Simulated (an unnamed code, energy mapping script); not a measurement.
## VCl2O monolayer: exchange couplings from total energies

How strongly do the moments of VCl2O monolayer couple under r²SCAN? The plan is to run several orders and fit a Heisenberg model.

Program: the unnamed code. Level of theory: r²SCAN; plane waves, collinear spin, no spin–orbit coupling. Results are calculated unless marked as measured.

## 1. The structure

The cell holds 4 atoms: 1 V, 2 Cl and 1 O. Its edges and angles: a = 3.642 Å, b = 3.518 Å, c = 18.329 Å, α = 90.0°, β = 90.0°, γ = 90.0°. It derives from VCl2O. one layer cut from the bulk crystal, unrelaxed, 15 A of vacuum. Vacuum lies along c.

The cell comes from a database of computed structures, and need not be the one that the compound takes in experiment.

The meta-GGA has less self-interaction than a GGA and tends to give larger moments than a GGA does.

## 2. Parallel start in cell A (8 atoms)

The parallel order is the zero of energy for this cell and mesh.

File input.yaml:

```yaml
crystal:
  lattice:
    - [3.64216, 3.517888, 0.0]
    - [0.0, 7.035776, 0.0]
    - [0.0, 0.0, 18.329395]
  atoms:
    - { symbol: V, position: [0.5, 0.75, 0.5], spin: 2.0 }
    - { symbol: V, position: [0.5, 0.25, 0.5], spin: 2.0 }
    - { symbol: Cl, position: [0.5, 0.0, 0.409179] }
    - { symbol: Cl, position: [0.5, 0.5, 0.409179] }
    - { symbol: Cl, position: [0.5, 0.0, 0.590821] }
    - { symbol: Cl, position: [0.5, 0.5, 0.590821] }
    - { symbol: O, position: [0.0, 0.0, 0.5] }
    - { symbol: O, position: [0.0, 0.5, 0.5] }
magnetization:
  spin_polarized: true
kpoints:
  mp_grid: { grid: [7, 7, 1] }
hamiltonian:
  xc: r2scan
scf:
  occupations: { method: fermi_dirac, width: 0.05 }
output:
  eigenvalues: true
```

Run with:

```
$ dft run input.yaml --threads 4 --pin off --max-ram 8192MiB --backend cpu --events-out ev --progress --plain --runs-dir out
```

Numbers of over 12 decimals in the logs are rounded to 6 here.

The program printed:

```text
Engine: dft, aarch64-unknown-linux-gnu
Pseudopotentials: kind: paw
Pseudopotential: V, paw, valence charge 13, recommended cutoff 500 eV (meta_gga), V.paw
Pseudopotential: Cl, paw, valence charge 7, recommended cutoff 500 eV (meta_gga), Cl.paw
Pseudopotential: O, paw, valence charge 6, recommended cutoff 500 eV (meta_gga), O.paw
Functional definition: r2SCAN
  parameter k0 = 0.174
  parameter k1 = 0.065
  parameter a1 = 4.9479
  exchange = r2scan_x(k0 = k0, k1 = k1, a1 = a1)
  correlation = r2scan_c
Crystal: 8 atoms, lattice volume = 469.698 Å³
Basis set: ecut = 500 eV, 11951 PW (Γ), exchange–correlation on 160×216×540 points (64 copies of the dense FFT grid, shifted against one another)
Bands: 43, of which v1, the nominal top of the filled ones, is band 33 counted from 1 (32 counted from 0)
Symmetry: 16 space group operations
Space group: Pmmm (ITA 47), of the structure as read, at distance tolerance 7.8e-5 Å
Magnetic group: BNS 47.249 (UNI 347), of the structure as read, at distance tolerance 7.8e-5 Å
k-points: 16 of 49
Non-local potential: V, projectors of the file, l = 0: 3, l = 1: 2, l = 2: 3, l = 3: 1
Non-local potential: Cl, projectors of the file, l = 0: 2, l = 1: 2, l = 2: 2
Non-local potential: O, projectors of the file, l = 0: 2, l = 1: 2, l = 2: 1
PAW form: soft (Blöchl's): semilocal exchange-correlation on the pseudo side does not see the compensation charge
PAW frozen core: V, regenerated for the run's functional (the file was generated under x = pbe(κ = 0.804, μ = 0.219515), c = pbe(β = 0.066725))
PAW frozen core: Cl, regenerated for the run's functional (the file was generated under x = pbe(κ = 0.804, μ = 0.219515), c = pbe(β = 0.066725))
PAW frozen core: O, regenerated for the run's functional (the file was generated under x = pbe(κ = 0.804, μ = 0.219515), c = pbe(β = 0.066725))
PAW one-centre angular grid: V, 590 points (default); XC on 160 Gauss nodes
PAW one-centre angular grid: Cl, 302 points (default); XC on 160 Gauss nodes
PAW one-centre angular grid: O, 302 points (default); XC on 160 Gauss nodes
Initial density: superposition of atomic densities (neutral atoms: chi_scale 0, normalization atom)
Starting moments: Σ|m| = 4 μB on 2 of 8 sites
Initial wavefunctions: pseudopotential atomic-orbital guess
Functional: x = r2scan, c = r2scan; τ floored in thin density (d = 2e-4 eV/Å³)
SCF iter   1: F=—  HF=-11320.499394 eV  |F-HF|=—  |Δ(HF+E_count)|=         —  Δρ=4.14e-2 (↑4.14e-2 ↓3.18e-2)  dr2=2.44e1  dr2_τ=4.04e-1  dr2_m=8.37e-1  M=2.000 μB ∫|m|=3.070 μB  β_m=0.60  ethr=3.10e-3  ⟨swp⟩=8.8  Hψ=6040  notcnv=0
Mixer restart at iter 1: flushing history
preconditioner: auto → LDOS  [metal: Δε(μ)=0.013 eV  Ē_g=9.529 eV  σ=0.050 eV  W_gap=0.06  n_scr=66 (ndim 8)  ℏωp=11.6 eV  f_vac=0.650  D(μ)=6.95/eV (n_scr^D=36)]
spin=Collinear: LDOS preconditioning applied to the charge; magnetization (m = ρ↑ − ρ↓) channel mixes plain (no charge-response kernel on spin).
SCF iter   2: F=—  HF=-11315.886313 eV  |F-HF|=—  |Δ(HF+E_count)|=    4.61e0  Δρ=1.90e-2 (↑1.90e-2 ↓1.42e-2)  dr2=5.10e0  dr2_τ=7.14e-2  dr2_m=2.19e-1  M=2.000 μB ∫|m|=3.196 μB  β_m=1.00  ethr=3.10e-3  ⟨swp⟩=3.0  Hψ=2948  notcnv=0  defer=52  κ⁻¹=1.0e0(r=1)
SCF iter   3: F=—  HF=-11315.200116 eV  |F-HF|=—  |Δ(HF+E_count)|=   6.86e-1  Δρ=8.57e-3 (↑8.57e-3 ↓7.65e-3)  dr2=1.17e0  dr2_τ=9.16e-3  dr2_m=8.36e-3  M=2.000 μB ∫|m|=3.214 μB  β_m=1.00  ethr=3.10e-3  ⟨swp⟩=2.5  Hψ=2655  notcnv=0  defer=52  κ⁻¹=4.9e-2(r=2)
SCF iter   4: F=—  HF=-11315.028948 eV  |F-HF|=—  |Δ(HF+E_count)|=   1.71e-1  Δρ=3.59e-3 (↑3.59e-3 ↓3.19e-3)  dr2=1.92e-1  dr2_τ=3.12e-3  dr2_m=2.07e-3  M=2.000 μB ∫|m|=3.093 μB  β_m=1.00  ethr=1.78e-3  ⟨swp⟩=2.8  Hψ=2236  notcnv=0  defer=52  κ⁻¹=2.0e-2(r=3)
SCF iter   5: F=—  HF=-11315.063100 eV  |F-HF|=—  |Δ(HF+E_count)|=         —  Δρ=2.14e-3 (↑1.75e-3 ↓2.14e-3)  dr2=1.77e-2  dr2_τ=1.00e-3  dr2_m=5.55e-3  M=2.000 μB ∫|m|=2.913 μB  β_m=1.00  ethr=2.90e-4  ⟨swp⟩=2.2  Hψ=2409  notcnv=0  defer=52  κ⁻¹=2.0e-2(r=3)
SCF iter   6: F=—  HF=-11315.075394 eV  |F-HF|=—  |Δ(HF+E_count)|=   1.23e-2  Δρ=1.15e-3 (↑9.88e-4 ↓1.15e-3)  dr2=6.95e-3  dr2_τ=2.66e-4  dr2_m=4.58e-4  M=2.000 μB ∫|m|=2.859 μB  β_m=1.00  ethr=2.68e-5  ⟨swp⟩=2.4  Hψ=2602  notcnv=0  defer=52  κ⁻¹=4.2e-4(r=4)
SCF iter   7: F=—  HF=-11315.082993 eV  |F-HF|=—  |Δ(HF+E_count)|=   7.60e-3  Δρ=4.90e-4 (↑4.90e-4 ↓4.56e-4)  dr2=1.73e-3  dr2_τ=4.06e-5  dr2_m=6.86e-6  M=2.000 μB ∫|m|=2.820 μB  β_m=1.00  ethr=1.05e-5  ⟨swp⟩=2.5  Hψ=2468  notcnv=0  defer=52  κ⁻¹=6.0e-5(r=5)
SCF iter   8: F=—  HF=-11315.086146 eV  |F-HF|=—  |Δ(HF+E_count)|=   3.15e-3  Δρ=2.10e-4 (↑2.10e-4 ↓2.03e-4)  dr2=2.20e-4  dr2_τ=7.29e-6  dr2_m=3.69e-5  M=2.000 μB ∫|m|=2.817 μB  β_m=1.00  ethr=2.62e-6  ⟨swp⟩=2.0  Hψ=2428  notcnv=0  defer=52  κ⁻¹=5.9e-6(r=6)
SCF iter   9: F=—  HF=-11315.086631 eV  |F-HF|=—  |Δ(HF+E_count)|=   4.85e-4  Δρ=8.66e-5 (↑8.66e-5 ↓7.97e-5)  dr2=4.33e-5  dr2_τ=1.42e-6  dr2_m=3.68e-6  M=2.000 μB ∫|m|=2.832 μB  β_m=1.00  ethr=3.34e-7  ⟨swp⟩=2.0  Hψ=2430  notcnv=0  defer=52  κ⁻¹=9.5e-7(r=7)
SCF iter  10: F=—  HF=-11315.086713 eV  |F-HF|=—  |Δ(HF+E_count)|=   8.24e-5  Δρ=2.83e-5 (↑2.76e-5 ↓2.83e-5)  dr2=4.08e-6  dr2_τ=1.38e-7  dr2_m=1.87e-7  M=2.000 μB ∫|m|=2.834 μB  β_m=1.00  ethr=6.56e-8  ⟨swp⟩=2.0  Hψ=2069  notcnv=0  defer=52  κ⁻¹=1.8e-7(r=8)
SCF iter  11: F=—  HF=-11315.086721 eV  |F-HF|=—  |Δ(HF+E_count)|=   8.35e-6  Δρ=1.75e-5 (↑1.75e-5 ↓1.07e-5)  dr2=8.16e-7  dr2_τ=4.56e-8  dr2_m=2.09e-7  M=2.000 μB ∫|m|=2.834 μB  β_m=1.00  ethr=6.18e-9  ⟨swp⟩=2.0  Hψ=2429  notcnv=0  defer=52  κ⁻¹=2.2e-7(r=8)
SCF iter  12: F=—  HF=-11315.086723 eV  |F-HF|=—  |Δ(HF+E_count)|=   1.83e-6  Δρ=4.24e-6 (↑4.24e-6 ↓2.94e-6)  dr2=8.41e-8  dr2_τ=3.81e-9  dr2_m=3.17e-8  M=2.000 μB ∫|m|=2.833 μB  β_m=1.00  ethr=1.24e-9  ⟨swp⟩=2.0  Hψ=2427  notcnv=0  defer=52  κ⁻¹=9.3e-8(r=8)
SCF iter  13: F=—  HF=-11315.086724 eV  |F-HF|=—  |Δ(HF+E_count)|=   3.43e-7  Δρ=1.10e-6 (↑1.10e-6 ↓9.22e-7)  dr2=8.47e-9  dr2_τ=2.78e-10  dr2_m=5.03e-10  M=2.000 μB ∫|m|=2.832 μB  β_m=1.00  ethr=1.27e-10  ⟨swp⟩=2.0  Hψ=2438  notcnv=0  defer=52  κ⁻¹=3.3e-6(r=8)
SCF iter  14: F=-11315.086724 eV  HF=-11315.086724 eV  |F-HF|=1.71e-8  |Δ(HF+E_count)|=   7.09e-9  Δρ=1.06e-6 (↑7.54e-7 ↓1.06e-6)  dr2=5.86e-9  dr2_τ=2.29e-10  dr2_m=1.86e-9  M=2.000 μB ∫|m|=2.833 μB  ethr=1.28e-11  ⟨swp⟩=9.9  Hψ=5198  notcnv=0
SCF 1 converged in 14 iterations: F = -11315.086724 eV  dr2 = 5.86e-9
  greatest PAW one-centre occupation: 1.000 electrons in one spin orbital (limit 2), on the V atom at site 1 (counted from 0), in its partial waves of l = 1
this state was not tested for a lower state beside it, because the mixer in use, unlike msr1, does not test its closes by its own steps (another_mixer; see scf.mixing.algorithm and scf.lower_state_search)
SCF converged after 14 iterations
Magnetization: 2.0000 μB (34.0000 up, 32.0000 down)
Absolute magnetization: 2.8302 μB (∫|ρ↑−ρ↓|, with the PAW one-centre terms)
Spin contamination: 0.0614 ħ² per cell (⟨S²⟩ above its minimum at these occupations)
Per-site moments (μB) at R_I (Å): [(0.843751, 0.7511955), (0.843751, 0.7511955), (-0.010734, 0.998990), (-0.010734, 0.998990), (-0.010734, 0.998990), (-0.010734, 0.998990), (-0.138624, 0.7511955), (-0.138624, 0.7511955)]
Free energy (F): -11315.086724 eV
Harris-Foulkes:  -11315.086724 eV  (|F-HF|=1.71e-8)
Internal energy: -11315.085715 eV  (E = F + TS)
E sigma→0 (E₀):  -11315.086219 eV
Entropy (-TS):   -0.001008 eV (-0.126 meV/atom)
Fermi energy:    -3.474511 eV
--- Per-component energies (eV) ---
  E_band       = -1282.489547
  E_kinetic    = 1654.169877
  E_local      = -33084.611809  (includes V_loc(G=0)·N_el)
  E_nonlocal   = 109.979313
  E_hartree    = 15768.342961
  E_xc         = -811.828259
  E_vxc        = -1112.205842  (∫ρ·V_xc dr)
  E_paw        = -5222.500644  (= ΣΔE_a)
  E_vpaw       = -453.309360  (= ΣTr[D̂ρ^β])
  E_aug_tail   = 0.002411  (compensation charges beyond the density's cutoff)
  E_vtau       = 66.790624  (kinetic-family band-sum trace: ∫τ·v_τ [+ j·A + Jᵃ·Aᵃ] dr)
  E_ewald      = 10272.501507
  E_core_change = -1.141071  (= ΣΔE_core)
  E_smearing   = -0.001008  (= −TS)
  E_closure    = -0.000000  (closes the sum)
  Σ components = -11315.086724   (vs F -11315.086724, Δ=0.00e0)
--- Band table (eV; the first three rows and the last of 32) ---
  k-point 0 ↑: bands = [... 29 lower, -4.7413, -4.5276, -4.4645, -4.3413, -3.9007, -3.2402, -2.5649, -1.1225, ... 6 higher]
  k-point 1 ↑: bands = [... 29 lower, -4.7501, -4.7164, -4.6286, -4.1273, -3.8739, -3.0056, -2.5476, -0.9930, ... 6 higher]
  k-point 2 ↑: bands = [... 29 lower, -4.7932, -4.7786, -4.4444, -3.9361, -3.8193, -2.5615, -2.4073, -1.2507, ... 6 higher]
  k-point 15 ↓: bands = [... 29 lower, -5.0415, -4.9031, -4.6045, -2.3514, -1.8497, -1.2753, -0.7746, -0.4786, ... 6 higher]
```

Elapsed: 55 s, on 4 threads of Arm Neoverse V1, shared host; peak memory 2.4 GiB; 3.1 min of CPU time.

The column dr2 measures how far the density is from self-consistency, as an energy; F and HF (Harris–Foulkes) agree once it is small.

Spin moment in the sphere by atom:

| atom | spin moment in the sphere (μB) |
| --- | --- |
| V1 | 0.844 |
| V2 | 0.844 |
| Cl3 | -0.011 |
| Cl4 | -0.011 |
| Cl5 | -0.011 |
| Cl6 | -0.011 |
| O7 | -0.139 |
| O8 | -0.139 |

The run ends ferromagnetic.

## 3. Run 2 (compensated +−; cell A, 8 atoms)

This order reverses 2 of the 2 neighbours at 3.52 Å, 2 of the 2 neighbours at 3.64 Å and 0 of the 4 neighbours at 5.06 Å, counted for an average magnetic atom.

Edit input.yaml of step 2 so:

```diff
@@ -7,3 +7,3 @@
     - { symbol: V, position: [0.5, 0.75, 0.5], spin: 2.0 }
-    - { symbol: V, position: [0.5, 0.25, 0.5], spin: 2.0 }
+    - { symbol: V, position: [0.5, 0.25, 0.5], spin: -2.0 }
     - { symbol: Cl, position: [0.5, 0.0, 0.409179] }
```

The program printed:

```text
[...]
Crystal: 8 atoms, lattice volume = 469.698 Å³
Basis set: ecut = 500 eV, 11951 PW (Γ), exchange–correlation on 160×216×540 points (64 copies of the dense FFT grid, shifted against one another)
Bands: 43, of which v1, the nominal top of the filled ones, is band 33 counted from 1 (32 counted from 0)
Symmetry: 8 space group operations
[...]
k-points: 16 of 49
[...]
Starting moments: Σ|m| = 4 μB on 2 of 8 sites
Starting magnetic order: antiferromagnet; a translation exchanges its spin sublattices: spin-degenerate at every k-point
[...]
SCF iter   1: F=—  HF=-11320.175138 eV  |F-HF|=—  |Δ(HF+E_count)|=         —  Δρ=3.73e-2 (↑3.73e-2 ↓3.73e-2)  dr2=2.36e1  dr2_τ=3.98e-1  dr2_m=9.70e-1  M=0.000 μB ∫|m|=2.761 μB  β_m=0.30  ethr=3.10e-3  ⟨swp⟩=7.6  Hψ=2955  notcnv=0  defer=1
[...]
SCF iter   2: F=—  HF=-11316.706273 eV  |F-HF|=—  |Δ(HF+E_count)|=    3.47e0  Δρ=2.31e-2 (↑2.31e-2 ↓2.31e-2)  dr2=8.92e0  dr2_τ=4.83e-2  dr2_m=5.34e-1  M=0.000 μB ∫|m|=2.819 μB  β_m=0.30  ethr=3.10e-3  ⟨swp⟩=3.0  Hψ=1388  notcnv=0  defer=18  κ⁻¹=1.0e0(r=1)
[...]
spin=Collinear: Resta preconditioning applied to the charge; magnetization (m = ρ↑ − ρ↓) channel mixes plain (no charge-response kernel on spin).
SCF iter   3: F=—  HF=-11314.912772 eV  |F-HF|=—  |Δ(HF+E_count)|=    1.79e0  Δρ=7.09e-3 (↑7.09e-3 ↓7.09e-3)  dr2=2.83e-1  dr2_τ=2.10e-2  dr2_m=6.20e-2  M=0.000 μB ∫|m|=2.791 μB  β_m=0.30  ethr=3.10e-3  ⟨swp⟩=3.0  Hψ=1617  notcnv=0  defer=17  κ⁻¹=5.7e-2(r=2)
[...]
SCF iter  14: F=-11315.071723 eV  HF=-11315.071723 eV  |F-HF|=1.41e-8  |Δ(HF+E_count)|=   5.96e-8  Δρ=1.35e-6 (↑1.35e-6 ↓1.35e-6)  dr2=3.20e-8  dr2_τ=3.50e-10  dr2_m=1.81e-9  M=0.000 μB ∫|m|=2.371 μB  ethr=5.28e-11  ⟨swp⟩=10.2  Hψ=2377  notcnv=0
SCF 1 converged in 14 iterations: F = -11315.071723 eV  dr2 = 3.20e-8
[...]
SCF converged after 14 iterations
Magnetization: 0.0000 μB (33.0000 up, 33.0000 down)
Absolute magnetization: 2.3662 μB (∫|ρ↑−ρ↓|, with the PAW one-centre terms)
[...]
Per-site moments (μB) at R_I (Å): [(0.790469, 0.7511955), (-0.790469, 0.7511955), (-5.3443021028862946e-17, 0.998990), (3.918054129665213e-17, 0.998990), (3.616360184443442e-17, 0.998990), (-9.715348790998617e-18, 0.998990), (-7.109596103328188e-17, 0.7511955), (7.587237982104176e-17, 0.7511955)]
Free energy (F): -11315.071723 eV
[...]
Internal energy: -11315.071685 eV  (E = F + TS)
E sigma→0 (E₀):  -11315.071704 eV
Entropy (-TS):   -0.000038 eV (-0.005 meV/atom)
Fermi energy:    -3.308421 eV
[...]
--- Band table (eV; the first three rows and the last of 32) ---
  k-point 0 ↑: bands = [... 29 lower, -4.7859, -4.6410, -4.5077, -4.1183, -2.8489, -2.2518, -1.3091, -0.6278, ... 6 higher]
  k-point 1 ↑: bands = [... 29 lower, -4.7890, -4.7843, -4.6450, -4.0138, -2.6705, -2.2342, -1.1863, -0.6917, ... 6 higher]
  k-point 2 ↑: bands = [... 29 lower, -4.8317, -4.7935, -4.5237, -3.8842, -2.3073, -2.1223, -0.9943, -0.8254, ... 6 higher]
  k-point 15 ↓: bands = [... 29 lower, -4.9138, -4.8747, -4.5978, -4.0035, -2.9110, -2.3672, -1.2510, -0.6603, ... 6 higher]
```

The job ended after 35 s (4 threads; peak memory 2.4 GiB; 2.2 min of CPU time).

Spin moment in the sphere by atom:

```csv
atom,spin moment in the sphere (μB)
V1,0.790
V2,-0.790
Cl3,0.000
Cl4,0.000
Cl5,0.000
Cl6,0.000
O7,0.000
O8,0.000
```

The run ends antiferromagnetic, 7.26 meV a magnetic atom above the parallel order of its cell.

## 4. Order 3: parallel, cell B of 8 atoms

A new cell needs its own zero of energy.

This run holds the same structure in another cell (a 5.064 → 7.284 Å, b 7.036 → 3.518 Å, γ 46.0 → 90.0°).

File input.yaml:

```yaml
crystal:
  lattice:
    - [7.28432, 0.0, 0.0]
    - [0.0, 3.517888, 0.0]
    - [0.0, 0.0, 18.329395]
  atoms:
    - { symbol: V, position: [0.25, 0.0, 0.5], spin: 2.0 }
    - { symbol: V, position: [0.75, 0.0, 0.5], spin: 2.0 }
    - { symbol: Cl, position: [0.25, 0.5, 0.409179] }
    - { symbol: Cl, position: [0.75, 0.5, 0.409179] }
    - { symbol: Cl, position: [0.25, 0.5, 0.590821] }
    - { symbol: Cl, position: [0.75, 0.5, 0.590821] }
    - { symbol: O, position: [0.0, 0.0, 0.5] }
    - { symbol: O, position: [0.5, 0.0, 0.5] }
magnetization:
  spin_polarized: true
kpoints:
  mp_grid: { grid: [4, 7, 1] }
hamiltonian:
  xc: r2scan
scf:
  occupations: { method: fermi_dirac, width: 0.05 }
output:
  eigenvalues: true
```

The program printed:

```text
[...]
Crystal: 8 atoms, lattice volume = 469.698 Å³
Basis set: ecut = 500 eV, 11989 PW (Γ), exchange–correlation on 216×108×540 points (64 copies of the dense FFT grid, shifted against one another)
Bands: 43, of which v1, the nominal top of the filled ones, is band 33 counted from 1 (32 counted from 0)
Symmetry: 16 space group operations
[...]
k-points: 12 of 28
[...]
k-point 0 ↑: bands = [... 29 lower, -4.7996, -4.5274, -4.4643, -4.3412, -4.2462, -3.2399, -2.5649, -1.1223, ... 6 higher]
  k-point 1 ↑: bands = [... 29 lower, -4.9287, -4.8284, -4.6571, -3.9504, -3.8969, -3.0917, -2.6744, -1.0717, ... 6 higher]
  k-point 2 ↑: bands = [... 29 lower, -5.0444, -4.9187, -4.6980, -3.7916, -3.7395, -2.9708, -2.8276, -1.0876, ... 6 higher]
  k-point 11 ↓: bands = [... 29 lower, -5.1497, -4.5558, -4.5558, -1.1240, -1.1240, -1.0900, -1.0900, -0.5896, ... 6 higher]
[key lines of the parts left out:]
SCF converged after 14 iterations
Magnetization: 2.0000 μB (34.0000 up, 32.0000 down)
Free energy (F): -11315.086336 eV
Fermi energy:    -3.485695 eV
```

Wall time 41 s (4 threads); peak memory 2 GiB.

The run ends ferromagnetic. For each magnetic atom its energy differs from the parallel run of the first cell by 0.27 meV, an error that one common reference would have brought in.

## 5. Order 4: compensated +−, cell B of 8 atoms

This order reverses 0 of the 2 neighbours at 3.52 Å, 2 of the 2 neighbours at 3.64 Å and 4 of the 4 neighbours at 5.06 Å, counted for an average magnetic atom.

Edit input.yaml of step 4 so:

```diff
@@ -7,3 +7,3 @@
     - { symbol: V, position: [0.25, 0.0, 0.5], spin: 2.0 }
-    - { symbol: V, position: [0.75, 0.0, 0.5], spin: 2.0 }
+    - { symbol: V, position: [0.75, 0.0, 0.5], spin: -2.0 }
     - { symbol: Cl, position: [0.25, 0.5, 0.409179] }
```

The program printed:

```text
[...]
Crystal: 8 atoms, lattice volume = 469.698 Å³
Basis set: ecut = 500 eV, 11989 PW (Γ), exchange–correlation on 216×108×540 points (64 copies of the dense FFT grid, shifted against one another)
Bands: 43, of which v1, the nominal top of the filled ones, is band 33 counted from 1 (32 counted from 0)
Symmetry: 8 space group operations
[...]
k-points: 12 of 28
[...]
k-point 0 ↑: bands = [... 29 lower, -4.8289, -4.6317, -4.5006, -4.2979, -2.8087, -2.2480, -1.5153, -0.6767, ... 6 higher]
  k-point 1 ↑: bands = [... 29 lower, -4.9517, -4.9088, -4.6537, -3.9348, -2.7045, -2.3495, -1.1841, -0.8405, ... 6 higher]
  k-point 2 ↑: bands = [... 29 lower, -4.9866, -4.8717, -4.8045, -3.7747, -2.6194, -2.4973, -0.8602, -0.7795, ... 6 higher]
  k-point 11 ↓: bands = [... 29 lower, -5.1141, -4.4993, -4.4910, -3.8807, -1.8806, -1.8613, -1.1436, -1.1240, ... 6 higher]
[key lines of the parts left out:]
SCF converged after 15 iterations
Magnetization: 0.0000 μB (33.0000 up, 33.0000 down)
Free energy (F): -11315.069708 eV
Fermi energy:    -3.305360 eV
```

Run time: 29 s. Hardware: 4 threads; peak memory 2 GiB; 1.7 min of CPU time.

The run ends antiferromagnetic, 8.00 meV a magnetic atom above the parallel order of its cell.

## 6. Run 5 (parallel; cell C, 8 atoms)

A new cell needs its own zero of energy.

This run holds the same structure in another cell (a 7.284 → 3.642 Å, b 3.518 → 7.036 Å).

input.yaml, the sections that differ from step 5:

```yaml
crystal:
  lattice:
    - [3.64216, 0.0, 0.0]
    - [0.0, 7.035776, 0.0]
    - [0.0, 0.0, 18.329395]
  atoms:
    - { symbol: V, position: [0.5, 0.0, 0.5], spin: 2.0 }
    - { symbol: V, position: [0.5, 0.5, 0.5], spin: 2.0 }
    - { symbol: Cl, position: [0.5, 0.25, 0.409179] }
    - { symbol: Cl, position: [0.5, 0.75, 0.409179] }
    - { symbol: Cl, position: [0.5, 0.25, 0.590821] }
    - { symbol: Cl, position: [0.5, 0.75, 0.590821] }
    - { symbol: O, position: [0.0, 0.0, 0.5] }
    - { symbol: O, position: [0.0, 0.5, 0.5] }
kpoints:
  mp_grid: { grid: [7, 4, 1] }
# magnetization, hamiltonian, scf, output: as in step 5
```

The program printed:

```text
[...]
Crystal: 8 atoms, lattice volume = 469.698 Å³
Basis set: ecut = 500 eV, 11979 PW (Γ), exchange–correlation on 108×216×540 points (64 copies of the dense FFT grid, shifted against one another)
Bands: 43, of which v1, the nominal top of the filled ones, is band 33 counted from 1 (32 counted from 0)
Symmetry: 16 space group operations
[...]
k-points: 12 of 28
[...]
k-point 0 ↑: bands = [... 29 lower, -4.5272, -4.5259, -4.4642, -4.3409, -3.9411, -3.3740, -3.2397, -2.6216, ... 6 higher]
  k-point 1 ↑: bands = [... 29 lower, -4.7395, -4.6999, -4.6162, -3.9428, -3.8127, -3.1958, -3.1218, -2.6967, ... 6 higher]
  k-point 2 ↑: bands = [... 29 lower, -4.9435, -4.7007, -4.7007, -3.7441, -3.7441, -2.8912, -2.8912, -2.8842, ... 6 higher]
  k-point 11 ↓: bands = [... 29 lower, -5.2971, -5.1671, -5.1671, -0.7735, -0.7735, -0.6318, -0.6318, -0.2324, ... 6 higher]
[key lines of the parts left out:]
SCF converged after 14 iterations
Magnetization: 2.0000 μB (34.0000 up, 32.0000 down)
Free energy (F): -11315.085900 eV
Fermi energy:    -3.502257 eV
```

It took 39 s on 4 threads; peak memory 2 GiB.

The run ends ferromagnetic. For each magnetic atom its energy differs from the parallel run of the first cell by 0.56 meV, an error that one common reference would have brought in.

(Part 1 of 2 ends here.)

[Logs and program files are shortened in this print: banners, set-up blocks, solver, clock and traceback lines can be left out without a mark of their own.]

[Logs are printed without paths, hosts, clocks, repeated set-up lines and the standing remarks that a program may print on its own settings, such as how far it seeks lower states.]

[Hosts, paths, dates, database ids (printed as entryN), source tags and the programs' standing remarks are cut or masked in the printed files.]

[Where a cell is said to come from a database of computed structures, the database is the Materials Project.]
